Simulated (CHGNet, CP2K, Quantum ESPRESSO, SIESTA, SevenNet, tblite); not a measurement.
# Bulk modulus two ways: fluorite-type ScH2, an end member of the NbH2–ScH2 series (96 atoms), QE, PBE

The cell holds 96 atoms (32 Sc and 64 H). Recipe: fluorite-type NbH2, 2 x 2 x 2 conventional cells, 32 of 32 Nb sites given to Sc at random (x = 1.000), lattice by Vegard's rule (a = 4.783 Å); every coordinate displaced by a Gaussian of 0.02 Å. Then the atoms were relaxed with SevenNet 0 in the fixed cell.

Calculated with Quantum ESPRESSO 7.5: PBE; plane waves, SSSP efficiency, 60/480 Ry; k-points Γ. The cell is scaled evenly by ±3 % in volume, and SevenNet 0 relaxes the atoms at each volume before the single point.

| volume (Å³/atom) | energy less the middle row's (meV/atom) | pressure (GPa) |
| --- | --- | --- |
| 8.8460 | 1.743 | 3.887 |
| 9.1196 | 0.000 | 0.938 |
| 9.3932 | 3.819 | -1.604 |

Task: Find the bulk modulus at the middle volume from the pressures and from the energies, and check the printed pressure against the slope of the energy (1 meV/Å³ = 0.16022 GPa).

Worked:

The step is h = 0.2736 Å³. From pressures: B = −V dP/dV = 9.1196 × (3.887 − (-1.604)) / (2 × 0.2736) = 91.5 GPa.

From energies: B = V d²E/dV² = 9.1196 × (1.743 + (3.819)) / 0.2736² = 677.6 meV/Å³ = 109 GPa.

Slope: P = −dE/dV = −(3.819 − (1.743)) / (2 × 0.2736) = -3.79 meV/Å³ = -0.61 GPa, against 0.94 GPa printed.

The modulus from energies lies 19 % over that from pressures.

A central difference over ±3 % overstates P by about B(1 + B′)(0.03)²/6, some 0.07 GPa for B′ = 4, which is small against the gap found. The atoms follow SevenNet 0, so this level's forces do work along the path, which enters the energies but not the printed pressures.

Limits: three points, a static cell at zero temperature, the cell shape held; the modulus is that at 0.9 GPa, not at zero pressure.

Measured cost of this study's runs, whether or not they are used above (ScH2, 96 atoms), on shared hosts:

| program | run | level | k-mesh | basis | hardware | runs | wall time |
| --- | --- | --- | --- | --- | --- | --- | --- |
| Quantum ESPRESSO's pw.x | SCF | PBE | 1×1×1 | – | 2 MPI ranks of Arm Neoverse V2 | 3 | 1.9 to 2 min each |

[Hosts, paths, dates, database ids (printed as entryN), source tags and the programs' standing remarks are cut or masked in the printed files.]
